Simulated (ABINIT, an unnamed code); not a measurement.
# Cu2O (Cuprite): G0W0 on several meshes in ABINIT

Aim: the GW shift of Cu2O (Cuprite) against the k mesh.

Calculated with ABINIT 10.8.3; LDA and many-body steps on it, plane waves.

The database entry behind the starting cell differs from later determinations by our own check (0.1 to 0.3 % short, probably kX units), so it need not match the best structure at ambient conditions.

In doubt: a PseudoDojo file used here is known to give poor structures and forces, which bears on pressures, cells, forces and phonons.

## Step 1: The starting structure

Symmetry: Pn-3m, No. 224, cubic system. The conventional cell has a = 4.260 Å, b = 4.260 Å, c = 4.260 Å, α = 90.00°, β = 90.00°, γ = 90.00°. Nearest to Cu lie 2 O at 1.84 Å. Nearest to O lie 4 Cu at 1.84 Å. Farther neighbours and most contacts between anions are not listed.

Coordinates:

```cif
data_structure
_symmetry_space_group_name_H-M 'Pn-3m:1'
_symmetry_Int_Tables_number 224
_cell_length_a 4.2600
_cell_length_b 4.2600
_cell_length_c 4.2600
_cell_angle_alpha 90.000
_cell_angle_beta 90.000
_cell_angle_gamma 90.000
_cell_volume 77.31
loop_
_atom_site_label
_atom_site_type_symbol
_atom_site_symmetry_multiplicity
_atom_site_Wyckoff_symbol
_atom_site_fract_x
_atom_site_fract_y
_atom_site_fract_z
_atom_site_occupancy
Cu1 Cu 4 b 0.25000 0.25000 0.25000 1
O1 O 2 a 0.00000 0.00000 0.00000 1
```

The cell and positions come from the Crystallography Open Database and are kept as given unless a step says otherwise.

## Step 2: Empty states on the mesh, 4×4×4 mesh, 437 bands

This step: ABINIT 10.8.3; DFT, LDA, plane waves, norm-conserving pseudopotentials.

The sums over transitions need many empty states on a uniform mesh; this step solves for them.

The input, run.abi:

```
acell 3*1.0 Angstrom
rprim 
  4.260000000000 0.000000000000 0.000000000000
  0.000000000000 4.260000000000 0.000000000000
  0.000000000000 0.000000000000 4.260000000000
ntypat 2
znucl 29 8
natom 6
typat 1 1 1 1 2 2
xred 
  0.250000000000 0.250000000000 0.250000000000
  0.250000000000 0.750000000000 0.750000000000
  0.750000000000 0.750000000000 0.250000000000
  0.750000000000 0.250000000000 0.750000000000
  0.000000000000 0.000000000000 0.000000000000
  0.500000000000 0.500000000000 0.500000000000
pp_dirpath "pseudos"
pseudos "Cu.upf, O.upf"
ecut 38
ngkpt 4 4 4
nshiftk 1
shiftk 0 0 0
kptopt 1
chksymbreak 0
iscf -2
irdden 1
istwfk *1
nband 437
nbdbuf 38
tolwfr 1e-09
nstep 60
prtvol 0
indata_prefix "in"
outdata_prefix "out"
tmpdata_prefix "tmp"
```

Started as:

```console
$ OMP_NUM_THREADS=1 mpirun -n 16 abinit run.abi > log
```

Numbers of over 12 decimals in the logs are rounded to 6 here.

The program printed:

```text
.Version 10.8.3 of ABINIT. v10.8.2 released Aug 2026.

 Symmetries : space group Pn -3 m (#224); Bravais cP (primitive cubic)
[... echo of the input left out ...]
== DATASET  1 ==================================================================
-   mpi_nproc: 16, omp_nthreads: 1 (-1 if OMP is not activated)
-    --> not optimal distribution: autoparal keyword recommended in input file <--

--- !DatasetInfo
iteration_state: {dtset: 1, }
dimensions: {natom: 6, nkpt: 10, mband: 437, nsppol: 1, nspinor: 1, nspden: 1, mpw: 5904, }
cutoff_energies: {ecut:  38.0, pawecutdg:  -1.0, }
[...]
5.91735    5.92447    5.92447    5.92448    5.92698    5.92702    5.94193    5.94194
   5.94195    5.94196    5.94197    5.94218    5.96728    5.96737    5.96912    5.97821
   5.97873    5.99000    5.99178    6.00097    6.00956
 prteigrs : prtvol=0 or 1, do not print more k-points.

== END DATASET(S) ==============================================================
================================================================================

 -outvars: echo values of variables after computation  --------
            nband         437
             nkpt          10
          spgroup         224
 [... the other variables as echoed above ...]

 Calculation completed.
```

The job ended after 5.5 min (16 MPI ranks of Arm Neoverse N1, shared host; peak memory 1.5 GiB; 89 min of CPU time).

This step gave:

* gap: 0.5080 eV
* k of the valence top: 0, 0, 0
* k of the conduction bottom: 0, 0, 0
* least direct gap: 0.5080 eV
* k points computed: 10
* lowest point of the top converged band, above the valence top: 149.0471 eV

On this mesh the gap is 0.508 eV.

The density comes from a self-consistent run that is not shown.

## Step 3: Screening, 4×4×4 mesh, 188 bands, screening to 141.5 eV

The RPA dielectric matrix is built and inverted for each q.

This step: RPA screening on LDA, plane waves, norm-conserving pseudopotentials.

Changes to run.abi since step 2:

```diff
@@ -24,10 +24,11 @@
 chksymbreak 0
-iscf -2
-irdden 1
 istwfk *1
-nband 437
-nbdbuf 38
-tolwfr 1e-09
-nstep 60
-prtvol 0
+occopt 1
+irdwfk 1
+optdriver 3
+nband 188
+ecuteps 5.2
+inclvkb 2
+awtr 1
+symchi 1
 indata_prefix "in"
```

The program printed:

```text
.Version 10.8.3 of ABINIT. v10.8.2 released Aug 2026.

 Symmetries : space group Pn -3 m (#224); Bravais cP (primitive cubic)
[... echo of the input left out ...]
== DATASET  1 ==================================================================
-   mpi_nproc: 16, omp_nthreads: 1 (-1 if OMP is not activated)

--- !DatasetInfo
iteration_state: {dtset: 1, }
dimensions: {natom: 6, nkpt: 10, mband: 188, nsppol: 1, nspinor: 1, nspden: 1, mpw: 5904, }
cutoff_energies: {ecut:  38.0, pawecutdg:  -1.0, }
electrons: {nelect:   8.80000000E+01, charge:   0.00000000E+00, occopt:   1.00000000E+00, tsmear:   1.00000000E-02, }

 SCREENING: Calculation of the susceptibility and dielectric matrices

 Based on a program developped by R.W. Godby, V. Olevano, G. Onida, and L. Reining.
 Incorporated in ABINIT by V. Olevano, G.-M. Rignanese, and M. Torrent.
.Using double precision arithmetic ; gwpc =  8

[... cell and pseudopotentials left out ...]
--------------------------------------------------------------------------------

 ==== K-mesh for the wavefunctions ====
 Number of points in the irreducible wedge :    10
[... list of points left out ...]
 Together with 48 symmetry operations and time-reversal symmetry
 yields    64 points in the full Brillouin Zone.

 ==== Q-mesh for the screening function ====
 Number of points in the irreducible wedge :    10
[... list of points left out ...]
 Together with 48 symmetry operations and time-reversal symmetry
 yields    64 points in the full Brillouin Zone.

 setmesh: FFT mesh size selected  =    32x   32x   32
          total number of points  =        32768

 vcoul_init : cutoff-mode = AUXILIARY_FUNCTION
 q-points for optical limit:   1
     1)      0.000010    0.000020    0.000030

- screening: taking advantage of time-reversal symmetry
- Maximum band index for partially occupied states nbvw = 44
- Remaining bands to be divided among processors   nbcw = 144
- Number of bands treated by each node ~9

 Number of electrons calculated from density =   88.0000; Expected =   88.0000
 average of density, n =  0.168678
 r_s =    1.1228
 omega_plasma =   39.6172 [eV]

 calculating chi0 at frequencies [eV] :
  1    0.000000E+00    0.000000E+00
  2    0.000000E+00    3.961724E+01

--------------------------------------------------------------------------------
  q-point number  1        q = ( 0.000000, 0.000000, 0.000000) [r.l.u.]
--------------------------------------------------------------------------------
[... chi0 elements left out ...]
 For q-point:  0.000010 0.000020 0.000030
  dielectric constant =  11.4050
  dielectric constant without local fields =  12.0854

  Average fulfillment of the sum rule on Im[epsilon] for q-point    1 :     39.80  [%]
[... wings left out ...]
  q-point number  2        q = ( 0.250000, 0.000000, 0.000000) [r.l.u.]
--------------------------------------------------------------------------------
[... chi0 elements left out ...]
  Average fulfillment of the sum rule on Im[epsilon] for q-point    2 :     47.44  [%]

 [... 8 further q-points ...]
```

Run time: 5.1 min. Hardware: 16 MPI ranks; peak memory 7.1 GiB; 82 min of CPU time.

Numbers from this step:

* ε∞ with local fields, on this mesh, along the program's q direction: 11.40
* the same without local fields: 12.09
* plasma frequency: 39.62 eV
* plane waves in the screening matrix: 305

Local fields lower ε∞ by 6 %.

## Step 4: 4×4×4

The self-energy is evaluated for the states that the input lists, and the levels follow from it, in one-shot runs by the linearised quasiparticle equation.

This step: G0W0 on LDA, plane waves, norm-conserving pseudopotentials.

Changes to run.abi since step 3:

```diff
@@ -27,8 +27,15 @@
 irdwfk 1
-optdriver 3
+optdriver 4
 nband 188
+gwcalctyp 0
+ecutsigx 38
+symsigma 1
+nkptgw 1
+kptgw 
+  0.0000000000 0.0000000000 0.0000000000
+bdgw 
+  42 47
 ecuteps 5.2
-inclvkb 2
-awtr 1
-symchi 1
+irdscr 1
+ppmodel 1
 indata_prefix "in"
```

The program printed:

```text
.Version 10.8.3 of ABINIT. v10.8.2 released Aug 2026.

 Symmetries : space group Pn -3 m (#224); Bravais cP (primitive cubic)
[... echo of the input left out ...]
== DATASET  1 ==================================================================
-   mpi_nproc: 16, omp_nthreads: 1 (-1 if OMP is not activated)

--- !DatasetInfo
iteration_state: {dtset: 1, }
dimensions: {natom: 6, nkpt: 10, mband: 188, nsppol: 1, nspinor: 1, nspden: 1, mpw: 5904, }
cutoff_energies: {ecut:  38.0, pawecutdg:  -1.0, }
electrons: {nelect:   8.80000000E+01, charge:   0.00000000E+00, occopt:   1.00000000E+00, tsmear:   1.00000000E-02, }

 SIGMA: Calculation of the GW corrections

 Based on a program developped by R.W. Godby, V. Olevano, G. Onida, and L. Reining.
 Incorporated in ABINIT by V. Olevano, G.-M. Rignanese, and M. Torrent.
.Using double precision arithmetic ; gwpc =  8

[... cell and pseudopotentials left out ...]
--------------------------------------------------------------------------------

 ==== K-mesh for the wavefunctions ====
 Number of points in the irreducible wedge :    10
[... list of points left out ...]
 Together with 48 symmetry operations and time-reversal symmetry
 yields    64 points in the full Brillouin Zone.

 ==== Q-mesh for screening function ====
 Number of points in the irreducible wedge :    10
[... list of points left out ...]
 Together with 48 symmetry operations and time-reversal symmetry
 yields    64 points in the full Brillouin Zone.

 vcoul_init : cutoff-mode = AUXILIARY_FUNCTION
 q-points for optical limit:   1
     1)      0.000010    0.000020    0.000030
 setmesh: FFT mesh size selected  =    48x   48x   48
          total number of points  =       110592

 Number of electrons calculated from density =   88.0000; Expected =   88.0000
 average of density, n =  0.168678
 r_s =    1.1228
 omega_plasma =   39.6172 [eV]

 === KS Band Gaps ===
  >>>> For spin  1
   Minimum direct gap =   0.5079 [eV], located at k-point      :   0.0000  0.0000  0.0000
   Fundamental gap    =   0.5079 [eV], Top of valence bands at :   0.0000  0.0000  0.0000
                                       Bottom of conduction at :   0.0000  0.0000  0.0000
 SIGMA fundamental parameters:
 PLASMON POLE MODEL  1
 number of plane-waves for SigmaX                 5743
 number of plane-waves for SigmaC and W            305
 number of plane-waves for wavefunctions          5743
 number of bands                                   188
 number of independent spin polarizations            1
 number of spinorial components                      1
 number of k-points in IBZ                          10
 number of q-points in IBZ                          10
 number of symmetry operations                      48
 number of k-points in BZ                           64
 number of q-points in BZ                           64
 number of frequencies for dSigma/dE                 9
 frequency step for dSigma/dE [eV]                0.25
 number of omega for Sigma on real axis              0
 max omega for Sigma on real axis  [eV]           0.00
 zcut for avoiding poles [eV]                     0.10

 EPSILON^-1 parameters (SCR file):
 dimension of the eps^-1 matrix on file            305
 dimension of the eps^-1 matrix used               305
 number of plane-waves for wavefunctions          5743
 number of bands                                   188
 number of q-points in IBZ                          10
 number of frequencies                               2
 number of real frequencies                          1
 number of imag frequencies                          1

 matrix elements of self-energy operator (all in [eV])

 Perturbative Calculation

--- !SelfEnergy_ee
iteration_state: {dtset: 1, }
kpoint     : [   0.000,    0.000,    0.000, ]
spin       : 1
KS_gap     :    0.508
QP_gap     :    1.378
Delta_QP_KS:    0.870
data: !SigmaeeData |
     Band     E0 <VxcDFT>   SigX SigC(E0)      Z dSigC/dE  Sig(E)    E-E0       E
       42   5.725 -29.288 -35.274   6.079   0.753  -0.329 -29.218   0.070   5.795
       43   5.725 -29.288 -35.274   6.079   0.753  -0.329 -29.218   0.070   5.795
       44   5.725 -29.288 -35.274   6.079   0.753  -0.329 -29.218   0.070   5.795
       45   6.232 -27.936 -25.506  -1.194   0.760  -0.315 -26.996   0.940   7.173
       46   6.919 -10.402  -6.506  -3.550   0.823  -0.215 -10.117   0.285   7.204
       47   6.919 -10.402  -6.506  -3.550   0.823  -0.215 -10.117   0.285   7.204

== END DATASET(S) ==============================================================
================================================================================

 -outvars: echo values of variables after computation  --------
           etotal      0.0000000000E+00
            nband         188
             nkpt          10
          spgroup         224
 [... the other variables as echoed above ...]

 Calculation completed.
```

The job ended after 12 s (16 MPI ranks; peak memory 3.6 GiB).

Numbers from this step:

```
G0W0 gap on the points computed              : 1.378 eV
starting gap on the mesh                     : 0.5080 eV
k of the valence top                         : 0, 0, 0
k of the conduction bottom                   : 0, 0, 0
Z at the valence top                         : 0.753
Z at the conduction bottom                   : 0.76
least direct G0W0 gap on the computed points : 1.378 eV
```

The gap on the mesh goes from 0.51 eV to 1.38 eV, a correction of +0.87 eV.

## Step 5: Empty states on the mesh, 2×2×2 mesh, 206 bands

This step: DFT, LDA, plane waves, norm-conserving pseudopotentials.

Changes to run.abi since step 4:

```diff
@@ -19,3 +19,3 @@
 ecut 38
-ngkpt 4 4 4
+ngkpt 2 2 2
 nshiftk 1
@@ -24,18 +24,10 @@
 chksymbreak 0
+iscf -2
+irdden 1
 istwfk *1
-occopt 1
-irdwfk 1
-optdriver 4
-nband 188
-gwcalctyp 0
-ecutsigx 38
-symsigma 1
-nkptgw 1
-kptgw 
-  0.0000000000 0.0000000000 0.0000000000
-bdgw 
-  42 47
-ecuteps 5.2
-irdscr 1
-ppmodel 1
+nband 206
+nbdbuf 18
+tolwfr 1e-09
+nstep 60
+prtvol 0
 indata_prefix "in"
```

The program printed:

```text
.Version 10.8.3 of ABINIT. v10.8.2 released Aug 2026.

 Symmetries : space group Pn -3 m (#224); Bravais cP (primitive cubic)
[... echo of the input left out ...]
== DATASET  1 ==================================================================
-   mpi_nproc: 16, omp_nthreads: 1 (-1 if OMP is not activated)
-    --> not optimal distribution: autoparal keyword recommended in input file <--

--- !DatasetInfo
iteration_state: {dtset: 1, }
dimensions: {natom: 6, nkpt: 4, mband: 206, nsppol: 1, nspinor: 1, nspden: 1, mpw: 5904, }
cutoff_energies: {ecut:  38.0, pawecutdg:  -1.0, }
[...]
2.97519    2.99353    2.99353    3.10648    3.10648    3.10648    3.11989    3.11989
   3.11989    3.12517    3.12517    3.18248    3.18248    3.18248    3.22415    3.22415
   3.22415    3.25666    3.25666    3.25667    3.32773    3.33052
 prteigrs : prtvol=0 or 1, do not print more k-points.

== END DATASET(S) ==============================================================
================================================================================

 -outvars: echo values of variables after computation  --------
            nband         206
             nkpt           4
          spgroup         224
 [... the other variables as echoed above ...]

 Calculation completed.
```

It took 2.2 min on 16 MPI ranks; peak memory 1.1 GiB; 34 min of CPU time.

Numbers from this step:

```yaml
gap: 0.5080 eV
k_of_the_valence_top: 0, 0, 0
k_of_the_conduction_bottom: 0, 0, 0
least_direct_gap: 0.5080 eV
k_points_computed: 4
lowest_point_of_the_top_converged_band_above_the_valence_top: 78.8072 eV
```

On this mesh the gap is 0.508 eV.

## Step 6: Screening, 2×2×2 mesh, 188 bands, screening to 141.5 eV

This step: RPA screening on LDA, plane waves, norm-conserving pseudopotentials.

Changes to run.abi since step 5:

```diff
@@ -24,10 +24,11 @@
 chksymbreak 0
-iscf -2
-irdden 1
 istwfk *1
-nband 206
-nbdbuf 18
-tolwfr 1e-09
-nstep 60
-prtvol 0
+occopt 1
+irdwfk 1
+optdriver 3
+nband 188
+ecuteps 5.2
+inclvkb 2
+awtr 1
+symchi 1
 indata_prefix "in"
```

The program printed:

```text
.Version 10.8.3 of ABINIT. v10.8.2 released Aug 2026.

 Symmetries : space group Pn -3 m (#224); Bravais cP (primitive cubic)
[... echo of the input left out ...]
== DATASET  1 ==================================================================
-   mpi_nproc: 16, omp_nthreads: 1 (-1 if OMP is not activated)

--- !DatasetInfo
iteration_state: {dtset: 1, }
dimensions: {natom: 6, nkpt: 4, mband: 188, nsppol: 1, nspinor: 1, nspden: 1, mpw: 5904, }
cutoff_energies: {ecut:  38.0, pawecutdg:  -1.0, }
electrons: {nelect:   8.80000000E+01, charge:   0.00000000E+00, occopt:   1.00000000E+00, tsmear:   1.00000000E-02, }

 SCREENING: Calculation of the susceptibility and dielectric matrices

 Based on a program developped by R.W. Godby, V. Olevano, G. Onida, and L. Reining.
 Incorporated in ABINIT by V. Olevano, G.-M. Rignanese, and M. Torrent.
.Using double precision arithmetic ; gwpc =  8

[... cell and pseudopotentials left out ...]
--------------------------------------------------------------------------------

 ==== K-mesh for the wavefunctions ====
 Number of points in the irreducible wedge :     4
[... list of points left out ...]
 Together with 48 symmetry operations and time-reversal symmetry
 yields     8 points in the full Brillouin Zone.

 ==== Q-mesh for the screening function ====
 Number of points in the irreducible wedge :     4
[... list of points left out ...]
 Together with 48 symmetry operations and time-reversal symmetry
 yields     8 points in the full Brillouin Zone.

 setmesh: FFT mesh size selected  =    32x   32x   32
          total number of points  =        32768

 vcoul_init : cutoff-mode = AUXILIARY_FUNCTION
 q-points for optical limit:   1
     1)      0.000010    0.000020    0.000030

- screening: taking advantage of time-reversal symmetry
- Maximum band index for partially occupied states nbvw = 44
- Remaining bands to be divided among processors   nbcw = 144
- Number of bands treated by each node ~9

 Number of electrons calculated from density =   88.0000; Expected =   88.0000
 average of density, n =  0.168678
 r_s =    1.1228
 omega_plasma =   39.6172 [eV]

 calculating chi0 at frequencies [eV] :
  1    0.000000E+00    0.000000E+00
  2    0.000000E+00    3.961724E+01

--------------------------------------------------------------------------------
  q-point number  1        q = ( 0.000000, 0.000000, 0.000000) [r.l.u.]
--------------------------------------------------------------------------------
[... chi0 elements left out ...]
 For q-point:  0.000010 0.000020 0.000030
  dielectric constant =  30.8545
  dielectric constant without local fields =  32.7013

  Average fulfillment of the sum rule on Im[epsilon] for q-point    1 :     39.50  [%]
[... wings left out ...]
  q-point number  2        q = ( 0.500000, 0.000000, 0.000000) [r.l.u.]
--------------------------------------------------------------------------------
[... chi0 elements left out ...]
  Average fulfillment of the sum rule on Im[epsilon] for q-point    2 :     43.91  [%]

 [... 2 further q-points ...]
```

It took 44 s on 16 MPI ranks; peak memory 3.8 GiB.

This step gave:

```yaml
eps_infinity_with_local_fields_on_this_mesh_along_the_program_s_q_direction: 30.85
the_same_without_local_fields: 32.70
plasma_frequency: 39.62 eV
plane_waves_in_the_screening_matrix: 305
```

(Continued in part 2 of 2.)

[Paths, hosts, dates, memory and timing lines, banners, echoed tables and standing remarks are left out of the program output.]

[Logs are printed without paths, hosts, clocks, repeated set-up lines and the standing remarks that a program may print on its own settings, such as how far it seeks lower states.]

[Runs of the session that timed out or met a known fault of the program may be left out.]

[Hosts, paths, dates, database ids (printed as entryN), source tags and the programs' standing remarks are cut or masked in the printed files.]

[G0W0 gaps are taken among the corrected bands and points alone; a level outside them can change the order at an edge.]

[Where the unnamed code stands beside ABINIT at settings called matched, ABINIT's density can come from a denser mesh and the files from another edition; pairs whose starting gaps differed by over 0.03 eV were left out, so agreement reads better than it is.]
